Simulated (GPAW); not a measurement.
Consider AgClO4 (I-42m).

```xyz
6
Lattice="-2.4880 2.4880 3.3730 2.4880 -2.4880 3.3730 2.4880 2.4880 -3.3730" Properties=species:S:1:pos:R:3 pbc="T T T"
Ag    0.0000    0.0000    3.3730
Cl    0.0000    0.0000    0.0000
O     1.6655   -1.6655    2.5237
O     1.6655    1.6655    4.2223
O    -1.6655    1.6655    2.5237
O     0.8225    0.8225    0.8493
```

Absorber: atom 2, with 4 O at 1.44 Å (tetrahedral, site symmetry -42m). Method: GPAW, LDA, full core hole (charged cell), 12-atom cell with 5.0 Å between holes, 5×5×4 k points, dipole transitions, Gaussian full width 0.9 eV up to 4 eV, rising linearly to 3.5 eV at 25 eV.

Question: What does the Cl K edge look like?

Main maxima up to 24 eV above the zero (height): 1.5 eV (10.35), 12.1 eV (0.92) and 18.1 eV (0.88). A K edge sees empty p states on the absorber. The total-energy difference plus the lowest empty eigenvalue puts the zero at 2835.71 eV. One term is added: -17.80 eV, since the hole is spin-paired here and a spin-polarised one costs that much less in the free atom (computed apart). The photon energy is then 2817.91 eV. The functional and the charged cell's background leave an error in such absolute values: in the free atom LDA prices this hole 9.7 eV below PBE (computed apart), and PBE is itself good to a few eV.

The Cl K spectrum (energy from the lowest empty level; intensity scaled to a mean of 1 over the first 20 eV; polarised curves are means over the symmetry-equivalent atoms):

```
E (eV)  isotropic  ε ⊥ c  ε ∥ c
  -2.0       0.00   0.00   0.00
  -1.4       0.00   0.00   0.00
  -0.8       0.00   0.00   0.00
  -0.2       0.10   0.00   0.29
   0.4       0.90   0.22   2.26
   1.0       5.03   4.89   5.31
   1.6      10.13  11.94   6.50
   2.2       2.54   2.80   2.02
   2.8       0.52   0.09   1.38
   3.4       0.42   0.01   1.25
   4.0       0.12   0.01   0.35
   4.6       0.08   0.04   0.14
   5.2       0.10   0.07   0.16
   5.8       0.07   0.05   0.09
   6.4       0.07   0.07   0.09
   7.0       0.12   0.11   0.13
   7.6       0.14   0.15   0.12
   8.2       0.12   0.13   0.09
   8.8       0.10   0.09   0.10
   9.4       0.16   0.14   0.19
  10.0       0.33   0.29   0.40
  10.6       0.56   0.50   0.67
  11.2       0.78   0.71   0.91
  11.8       0.91   0.83   1.06
  12.4       0.91   0.85   1.03
  13.0       0.80   0.78   0.84
  13.6       0.67   0.67   0.67
  14.2       0.60   0.59   0.62
  14.8       0.61   0.58   0.66
  15.4       0.67   0.63   0.74
  16.0       0.74   0.70   0.81
  16.6       0.79   0.78   0.82
  17.2       0.84   0.86   0.80
  17.8       0.87   0.93   0.75
  18.4       0.87   0.95   0.71
  19.0       0.83   0.89   0.69
  19.6       0.75   0.77   0.69
  20.2       0.66   0.64   0.69
  20.8       0.56   0.52   0.65
  21.4       0.47   0.42   0.56
  22.0       0.38   0.35   0.44
  22.6       0.30   0.29   0.32
  23.2       0.24   0.24   0.23
  23.8       0.20   0.20   0.19
  24.4       0.18   0.18   0.17
  25.0       0.18   0.18   0.17
  25.6       0.18   0.18   0.18
  26.2       0.19   0.20   0.19
  26.8       0.21   0.21   0.19
  27.4       0.22   0.23   0.20
  28.0       0.23   0.25   0.20
  28.6       0.24   0.26   0.20
  29.2       0.25   0.27   0.20
  29.8       0.25   0.28   0.20
  30.4       0.26   0.29   0.20
  31.0       0.26   0.29   0.21
  31.6       0.27   0.29   0.23
```

The holes are only 5.0 Å apart, so the shape is probably not converged with cell size; no larger cell was run here. The mesh is coarse (0.25 Å⁻¹ between points), so small maxima may be mesh ripples. The structure is a published determination, not relaxed.

Measured cost of this study's runs, whether or not they are used above (GPAW, AgClO4, cutoff 500 eV), all on 4 MPI ranks of Intel Xeon Platinum 8375C at 2.90GHz (Ice Lake), shared host:

| run | level | atoms | k-mesh | spectrum's k-mesh | empty bands | core hole | wall time |
| --- | --- | --- | --- | --- | --- | --- | --- |
| SCF | LDA | 6 | 7×7×7 | – | – | – | 15 s |
| core-level spectrum | LDA | 6 | 7×7×7 | 6×6×6 | 53 | – | 30 s |
| SCF | LDA | 12 | 4×4×3 | – | – | – | 17 s |
| core-level spectrum | LDA | 12 | 4×4×3 | 5×5×4 | 102 | FCH | 57 s |
| core-level spectrum | LDA | 12 | 4×4×3 | 5×5×4 | 102 | XCH | 52 s |
| SCF | LDA, spin-polarised | 12 | 4×4×3 | – | – | XCH | 33 s |
| core-level spectrum (altered settings) | LDA | 12 | 4×4×3 | 3×3×2 | 102 | FCH | 34 s |

[Banner, clock and machine lines of the logs are left out without a mark of their own.]

[Logs are printed without paths, hosts, clocks, repeated set-up lines and the standing remarks that a program may print on its own settings, such as how far it seeks lower states.]

[Hosts, paths, dates, database ids (printed as entryN), source tags and the programs' standing remarks are cut or masked in the printed files.]

[Lists of maxima count a maximum above −3 eV only where it reaches 4 % of the highest in the window and stands out from its surroundings by 2 % of it (1.5 % where it reaches 55 %); shoulders and weaker maxima are passed over, and of the rest the first, up to two pre-edge ones and the few strongest are named.]
